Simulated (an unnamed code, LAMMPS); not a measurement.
# Rapidly quenched Cu37Al22Si42 (at. %) (79 atoms): a short ab initio trajectory

Aim: follow rapidly quenched Cu37Al22Si42 (at. %) (79 atoms) for a short time with forces from DFT, then look at structure and electrons in the last frame.

Calculated with the unnamed code; Kohn-Sham DFT, PBE, PAW (set soft_2), plane waves.

## Step 1: The structure

The cell holds 79 atoms: 29 Cu, 17 Al and 33 Si. Its edges and angles: a = 10.866 Å, b = 10.866 Å, c = 10.866 Å, α = 90.0°, β = 90.0°, γ = 90.0°. 79 atoms (29 Cu, 17 Al, 33 Si) placed at random at 4.03 g/cm³, melted at 2000 K for 10 ps at fixed volume with the MEAM Al-Si-Mg-Cu-Fe potential (Jelinek et al., Phys. Rev. B 85, 245102 (2012)). Quenched from 1600 K to 300 K at 50 K/ps and zero pressure, held 5 ps, then minimised at fixed cell.

What the set-up can't give: The quench rate of 50 K/ps is orders of magnitude faster than experiment, which tends to freeze in extra defects. The network of bonds at the start is that of the classical potential that made the cell, and needn't be the one that DFT or experiment would give. Sampling is at Γ alone, for a cell whose shortest periodic width is 11 Å.

## Step 2: How the cell was made

A classical potential supplies the starting structure, since it reaches far longer times than DFT.

This step: classical MD, MEAM Al-Si-Mg-Cu-Fe potential (Jelinek et al., Phys. Rev. B 85, 245102 (2012)) (LAMMPS 22 Jul 2025 - Update 4).

in.lmp

```
# melt-quench of Cu29Al17Si33
units metal
atom_style atomic
boundary p p p
region box block 0 10.9960 0 10.9960 0 10.9960
create_box 3 box
mass 1 63.5460   # Cu
mass 2 26.9815   # Al
mass 3 28.0850   # Si
create_atoms 1 random 29 727523 NULL overlap 1.85 maxtry 2000
create_atoms 2 random 17 727530 NULL overlap 1.85 maxtry 2000
create_atoms 3 random 33 727537 NULL overlap 1.85 maxtry 2000
pair_style meam
pair_coeff * * library.meam AlS SiS MgS CuS FeS AlSiMgCuFe.meam CuS AlS SiS
neigh_modify delay 0 every 1 check yes
thermo_style custom step time temp pe press density
thermo_modify norm yes
timestep 0.002
thermo 100
min_style cg
minimize 1e-4 1e-4 200 2000
reset_timestep 0
velocity all create 2000 727524 mom yes dist gaussian
fix lim all nve/limit 0.05
fix lan all langevin 2000 2000 0.2 727525 zero yes
thermo 500
run 1000 post no
unfix lim
unfix lan
thermo 833
fix md all nvt temp 2000 2000 0.2
run 5000 post no
unfix md
thermo 833
# [... 15 lines left out ...]
thermo 1250
fix md all npt temp 300 300 0.2 iso 0 0 2
run 2500 post no
unfix md
thermo 100
min_style cg
minimize 0 1e-3 2000 20000
write_dump all custom glass.dump id type xs ys zs modify sort id
```

Started as:

```sh
$ lmp -in in.lmp -log none -nocite
```

Numbers of over 12 decimals in the logs are rounded to 6 here.

The program printed:

```text
LAMMPS (22 Jul 2025 - Update 4)
Created orthogonal box = (0 0 0) to (10.996 10.996 10.996)
Created 29 atoms
Created 17 atoms
Created 33 atoms
   Step          Time           Temp          PotEng         Press         Density
         0   0              0             -1.4495657      582919.47      4.0318381
        52   0.104          0             -3.5994724     -4602.7872      4.0318381
Minimization stats:
  Stopping criterion = energy tolerance
  Energy initial, next-to-last, final =
     -1.44956572773249  -3.59928173067418  -3.59947237041847
  Force two-norm initial, final = 153.12663 3.9479749
[... 50 lines left out ...]
     29000   58             322.32406     -3.7766597     -11483.226      4.1779194
   Step          Time           Temp          PotEng         Press         Density
     29000   58             322.32406     -3.7766597     -11483.226      4.1779194
     29100   58.2           322.32406     -3.8186227     -19061.218      4.1779194
     29141   58.282         322.32406     -3.8186488     -18797.698      4.1779194
Minimization stats:
  Stopping criterion = force tolerance
  Energy initial, next-to-last, final =
     -3.77665971223814  -3.81864875229247   -3.8186487525716
  Force two-norm initial, final = 8.022415 0.00081512511
  Iterations, force evaluations = 141 411
```

## Step 3: Single point at the start

A single point comes first, to see the forces before anything moves.

input.yaml

```yaml
crystal:
  lattice:
    - [10.86632, 0.0, 0.0]
    - [0.0, 10.86632, 0.0]
    - [0.0, 0.0, 10.86632]
  atoms:
    - { symbol: Cu, position: [0.47875, 0.6981, 0.60664] }
    - { symbol: Cu, position: [0.58969, 0.01198, 0.62821] }
    - { symbol: Cu, position: [0.15344, 0.57794, 0.56618] }
    - { symbol: Cu, position: [0.57602, 0.22591, 0.88556] }
    - { symbol: Cu, position: [0.42804, 0.40341, 0.8387] }
    - { symbol: Cu, position: [0.89673, 0.33915, 0.8636] }
    - { symbol: Cu, position: [0.25506, 0.77021, 0.63918] }
    - { symbol: Cu, position: [0.24631, 0.086, 0.67107] }
    - { symbol: Cu, position: [0.04078, 0.17344, 0.76053] }
    - { symbol: Cu, position: [0.43825, 0.88511, 0.23725] }
    - { symbol: Cu, position: [0.4745, 0.28346, 0.16553] }
    - { symbol: Cu, position: [0.31355, 0.30368, 0.44649] }
    - { symbol: Cu, position: [0.01753, 0.41714, 0.47836] }
    - { symbol: Cu, position: [0.04112, 0.96941, 0.2978] }
    - { symbol: Cu, position: [0.97487, 0.1553, 0.41616] }
    - { symbol: Cu, position: [0.7155, 0.89378, 0.89358] }
    - { symbol: Cu, position: [0.89628, 0.2651, 0.24206] }
    - { symbol: Cu, position: [0.59943, 0.52589, 0.50192] }
    - { symbol: Cu, position: [0.17445, 0.72403, 0.31662] }
    - { symbol: Cu, position: [0.1748, 0.55535, 0.90206] }
    - { symbol: Cu, position: [0.68197, 0.85828, 0.26679] }
    - { symbol: Cu, position: [0.01747, 0.99161, 0.92362] }
    - { symbol: Cu, position: [0.14205, 0.32323, 0.0106] }
    - { symbol: Cu, position: [0.64549, 0.68143, 0.88414] }
    - { symbol: Cu, position: [0.2678, 0.31862, 0.22347] }
    - { symbol: Cu, position: [0.53112, 0.51767, 0.12752] }
    - { symbol: Cu, position: [0.08325, 0.43472, 0.22367] }
    - { symbol: Cu, position: [0.39373, 0.10341, 0.50286] }
    - { symbol: Cu, position: [0.35948, 0.89096, 0.99418] }
    - { symbol: Al, position: [0.04755, 0.81122, 0.49531] }
    - { symbol: Al, position: [0.88262, 0.62403, 0.5426] }
    - { symbol: Al, position: [0.81828, 0.95821, 0.45159] }
    - { symbol: Al, position: [0.83168, 0.97891, 0.10079] }
    - { symbol: Al, position: [0.66501, 0.43928, 0.9376] }
    - { symbol: Al, position: [0.87123, 0.52553, 0.30672] }
    - { symbol: Al, position: [0.91164, 0.77031, 0.26601] }
    - { symbol: Al, position: [0.73615, 0.64288, 0.12342] }
    - { symbol: Al, position: [0.80179, 0.10949, 0.84842] }
    - { symbol: Al, position: [0.69671, 0.21054, 0.09087] }
    - { symbol: Al, position: [0.72667, 0.21167, 0.46294] }
    - { symbol: Al, position: [0.84622, 0.87263, 0.69595] }
    - { symbol: Al, position: [0.90923, 0.76196, 0.97322] }
    - { symbol: Al, position: [0.95427, 0.51284, 0.03247] }
    - { symbol: Al, position: [0.71261, 0.3112, 0.69276] }
    - { symbol: Al, position: [0.0411, 0.70554, 0.75102] }
    - { symbol: Al, position: [0.8443, 0.56877, 0.79884] }
    - { symbol: Si, position: [0.24577, 0.26272, 0.81562] }
    - { symbol: Si, position: [0.22051, 0.90953, 0.17766] }
    - { symbol: Si, position: [0.44335, 0.10156, 0.01325] }
    - { symbol: Si, position: [0.12503, 0.15069, 0.22264] }
    - { symbol: Si, position: [0.45415, 0.12422, 0.74909] }
    - { symbol: Si, position: [0.77116, 0.07758, 0.63498] }
    - { symbol: Si, position: [0.95509, 0.20477, 0.04835] }
    - { symbol: Si, position: [0.15933, 0.80871, 0.95948] }
    - { symbol: Si, position: [0.6707, 0.75195, 0.50131] }
    - { symbol: Si, position: [0.1276, 0.23389, 0.54981] }
    - { symbol: Si, position: [0.38825, 0.65332, 0.23638] }
    - { symbol: Si, position: [0.36289, 0.09333, 0.27514] }
    - { symbol: Si, position: [0.34548, 0.62507, 0.78896] }
    - { symbol: Si, position: [0.47105, 0.44786, 0.33956] }
    - { symbol: Si, position: [0.50893, 0.29817, 0.55431] }
    - { symbol: Si, position: [0.30923, 0.42437, 0.63781] }
    - { symbol: Si, position: [0.21324, 0.99471, 0.45085] }
    - { symbol: Si, position: [0.54948, 0.95946, 0.42706] }
    - { symbol: Si, position: [0.45949, 0.69825, 0.99168] }
    - { symbol: Si, position: [0.36654, 0.80044, 0.44142] }
    - { symbol: Si, position: [0.08926, 0.94555, 0.71012] }
    - { symbol: Si, position: [0.34247, 0.44571, 0.03894] }
    - { symbol: Si, position: [0.18328, 0.61996, 0.12386] }
    - { symbol: Si, position: [0.57463, 0.83793, 0.73023] }
    - { symbol: Si, position: [0.19841, 0.08891, 0.00432] }
    - { symbol: Si, position: [0.78387, 0.42354, 0.49979] }
    - { symbol: Si, position: [0.76854, 0.10728, 0.27618] }
    - { symbol: Si, position: [0.06631, 0.41551, 0.71279] }
    - { symbol: Si, position: [0.35384, 0.898, 0.7913] }
    - { symbol: Si, position: [0.57815, 0.53499, 0.72016] }
    - { symbol: Si, position: [0.77219, 0.39692, 0.15934] }
    - { symbol: Si, position: [0.58373, 0.90749, 0.06392] }
    - { symbol: Si, position: [0.2338, 0.50398, 0.37647] }
kpoints:
  mp_grid: { grid: [1, 1, 1] }
hamiltonian:
  xc: pbe
scf:
  occupations: { method: gaussian, width: 0.05 }
output:
  forces: true
```

Started as:

```sh
$ dft run input.yaml --threads 4 --pin off --max-ram 8192MiB --backend cpu --events-out ev --progress --plain --runs-dir out
```

The program printed:

```text
Engine: dft, aarch64-unknown-linux-gnu
Pseudopotentials: kind: paw
Pseudopotential: Cu, paw, valence charge 19, recommended cutoff 420 eV (normal), Cu.paw
Pseudopotential: Al, paw, valence charge 3, recommended cutoff 420 eV (normal), Al.paw
Pseudopotential: Si, paw, valence charge 4, recommended cutoff 420 eV (normal), Si.paw
[... 5 lines on functional and potentials left out ...]
Crystal: 79 atoms, lattice volume = 1283.061 Å³
Basis set: ecut = 420 eV, 25173 PW (Γ), exchange–correlation on 150×150×150 points (8 copies of the dense FFT grid, shifted against one another)
Bands: 446, of which v1, the nominal top of the filled ones, is band 367 counted from 1 (366 counted from 0)
Symmetry: 1 space group operations
Space group: P1 (ITA 1), of the structure as read, at distance tolerance 1.1e-4 Å
k-points: 1
[... 7 lines on functional and potentials left out ...]
Initial density: superposition of atomic densities (neutral atoms: chi_scale 0, normalization atom), corrected by the library's trained network
Initial wavefunctions: pseudopotential atomic-orbital guess
Functional: x = pbe(κ = 0.804, μ = 0.219515), c = pbe(β = 0.066725)
SCF iter   1: F=—  HF=-222223.025552 eV  |F-HF|=—  |Δ(HF+E_count)|=         —  Δρ=6.05e-3  dr2=1.13e0  ethr=1.77e-3  ⟨swp⟩=5.0  Hψ=1681  notcnv=0  defer=36
preconditioner: auto → Kerker (q_TF=auto, 2.486 Å⁻¹)  [metal: Δε(μ)=0.046 eV  Ē_g=6.444 eV  σ=0.050 eV  W_gap=0.49  n_scr=340 (ndim 8)  ℏωp=23.2 eV  f_vac=0.001  D(μ)=46.20/eV (n_scr^D=364)]
SCF iter   2: F=—  HF=-222222.897891 eV  |F-HF|=—  |Δ(HF+E_count)|=   1.28e-1  Δρ=3.51e-3  dr2=4.70e-1  ethr=1.54e-4  ⟨swp⟩=1.0  Hψ=513  notcnv=0  defer=36
SCF iter   3: F=—  HF=-222222.821265 eV  |F-HF|=—  |Δ(HF+E_count)|=   7.66e-2  Δρ=2.97e-3  dr2=9.22e-2  ethr=6.41e-5  ⟨swp⟩=2.0  Hψ=623  notcnv=0  defer=36
SCF iter   4: F=—  HF=-222222.801623 eV  |F-HF|=—  |Δ(HF+E_count)|=   1.96e-2  Δρ=4.98e-4  dr2=5.00e-3  ethr=1.26e-5  ⟨swp⟩=2.0  Hψ=747  notcnv=0  defer=36
SCF iter   5: F=—  HF=-222222.801010 eV  |F-HF|=—  |Δ(HF+E_count)|=   6.14e-4  Δρ=1.88e-4  dr2=8.61e-4  ethr=6.81e-7  ⟨swp⟩=3.0  Hψ=738  notcnv=0  defer=36
SCF iter   6: F=—  HF=-222222.801242 eV  |F-HF|=—  |Δ(HF+E_count)|=   2.32e-4  Δρ=1.93e-4  dr2=3.71e-4  ethr=1.17e-7  ⟨swp⟩=2.0  Hψ=744  notcnv=0  defer=36
SCF iter   7: F=—  HF=-222222.801258 eV  |F-HF|=—  |Δ(HF+E_count)|=   1.60e-5  Δρ=5.78e-5  dr2=6.09e-5  ethr=5.05e-8  ⟨swp⟩=2.0  Hψ=745  notcnv=0  defer=36
SCF iter   8: F=—  HF=-222222.799234 eV  |F-HF|=—  |Δ(HF+E_count)|=   2.02e-3  Δρ=1.77e-5  dr2=8.17e-6  ethr=8.29e-9  ⟨swp⟩=2.0  Hψ=810  notcnv=0  defer=67
SCF iter   9: F=—  HF=-222222.799235 eV  |F-HF|=—  |Δ(HF+E_count)|=   6.38e-7  Δρ=1.72e-5  dr2=3.49e-6  ethr=1.11e-9  ⟨swp⟩=2.0  Hψ=747  notcnv=0  defer=67
SCF iter  10: F=—  HF=-222222.799235 eV  |F-HF|=—  |Δ(HF+E_count)|=   3.30e-7  Δρ=7.92e-6  dr2=9.42e-7  ethr=4.76e-10  ⟨swp⟩=2.0  Hψ=746  notcnv=0  defer=67
SCF iter  11: F=—  HF=-222222.799235 eV  |F-HF|=—  |Δ(HF+E_count)|=   2.03e-8  Δρ=2.98e-6  dr2=1.72e-7  ethr=1.28e-10  ⟨swp⟩=2.0  Hψ=717  notcnv=0  defer=67
SCF iter  12: F=—  HF=-222222.799235 eV  |F-HF|=—  |Δ(HF+E_count)|=   9.95e-9  Δρ=3.51e-6  dr2=1.19e-7  ethr=1.36e-11  ⟨swp⟩=4.0  Hψ=1359  notcnv=0
SCF iter  13: F=-222222.799235 eV  HF=-222222.799235 eV  |F-HF|=4.74e-9  |Δ(HF+E_count)|=   1.81e-8  Δρ=5.56e-7  dr2=1.15e-8  ethr=1.36e-11  ⟨swp⟩=3.0  Hψ=1186  notcnv=0
SCF 1 converged in 13 iterations: F = -222222.799235 eV  dr2 = 1.15e-8
  greatest PAW one-centre occupation: 1.000 electrons in one spin orbital (limit 2), on the Cu atom at site 8 (counted from 0), in its partial waves of l = 0
SCF converged after 13 iterations
Free energy (F): -222222.799235 eV
Harris-Foulkes:  -222222.799235 eV  (|F-HF|=4.74e-9)
Internal energy: -222222.728701 eV  (E = F + TS)
E sigma→0 (E₀):  -222222.763968 eV
Entropy (-TS):   -0.070534 eV (-0.893 meV/atom)
Fermi energy:    9.917678 eV
--- Per-component energies (eV) ---
  E_band       = -13780.867874
  E_kinetic    = 10351.209701
  E_local      = -186927.940429  (includes V_loc(G=0)·N_el)
  E_nonlocal   = 12291.019286
  E_hartree    = 84525.986311
  E_xc         = -5073.631384
  E_vxc        = -5358.663588  (∫ρ·V_xc dr)
  E_paw        = -73047.519161  (= ΣΔE_a)
  E_vpaw       = -13188.472921  (= ΣTr[D̂ρ^β])
  E_aug_tail   = 0.008351  (compensation charges beyond the density's cutoff)
  E_ewald      = -64341.861375
  E_smearing   = -0.070534  (= −TS)
  E_closure    = 0.000000  (closes the sum)
  Σ components = -222222.799235   (vs F -222222.799235, Δ=0.00e0)
--- Forces (eV/Å), atoms counted from 1 ---
  atom   1  Cu    -0.38396825    -0.40817408    -0.71286221
  atom   2  Cu    -1.98020251     0.28267914    -0.84567274
  atom   3  Cu    -0.15969768     0.22558647     0.15991003
  atom   4  Cu     0.51367444     0.14794878     0.62518732
  atom   5  Cu    -0.16941166     0.01594119    -0.51845928
  atom   6  Cu     0.24302001     0.14128898    -0.06026056
  atom   7  Cu    -0.09471756     0.28529485     0.13767801
  atom   8  Cu    -0.08749812     0.06260451     0.47805151
  atom   9  Cu    -0.14538620    -0.02794836    -0.24684591
  atom  10  Cu     0.17485929    -0.18363118     0.06324460
  atom  11  Cu     0.45329586    -0.23212527    -0.22615220
  atom  12  Cu     0.10215236     0.49620862     0.05713213
  atom  13  Cu    -0.29211346    -0.43059465    -0.32673156
  atom  14  Cu    -0.12229088    -0.73895937     0.50029004
[...]
atom  78  Si    -0.42149118    -0.25605445    -0.23018463
  atom  79  Si    -0.10732755     0.02063472    -0.38436909
  max |Σ_I F_I| component: 1.19e-5 eV/Å
```

Elapsed: 19 s, on 4 threads of Arm Neoverse V2, shared host; peak memory 1.8 GiB; 72 s of CPU time.

Numbers from this run:

- free energy: -222222.7992 eV
- free energy per atom: -2812.9468 eV/atom
- SCF cycles: 13
- r.m.s. force component: 0.5089 eV/Å
- longest force: 2.806 eV/Å
- Fermi energy: 9.918 eV

The r.m.s. force component of 0.51 eV/Å sets the starting point.

Length of the force by element:

| element | coordination | atoms | mean length of the force (eV/Å) | spread | least | most |
| --- | --- | --- | --- | --- | --- | --- |
| Al | all | 17 | 0.752 | 0.432 | 0.107 | 1.61 |
| Cu | all | 29 | 0.643 | 0.472 | 0.109 | 2.17 |
| Si | all | 33 | 0.761 | 0.577 | 0.157 | 2.81 |

[end of part 1 of 3]

[Logs are printed without paths, hosts, clocks, repeated set-up lines and the standing remarks that a program may print on its own settings, such as how far it seeks lower states.]

[Hosts, paths, dates, database ids (printed as entryN), source tags and the programs' standing remarks are cut or masked in the printed files.]
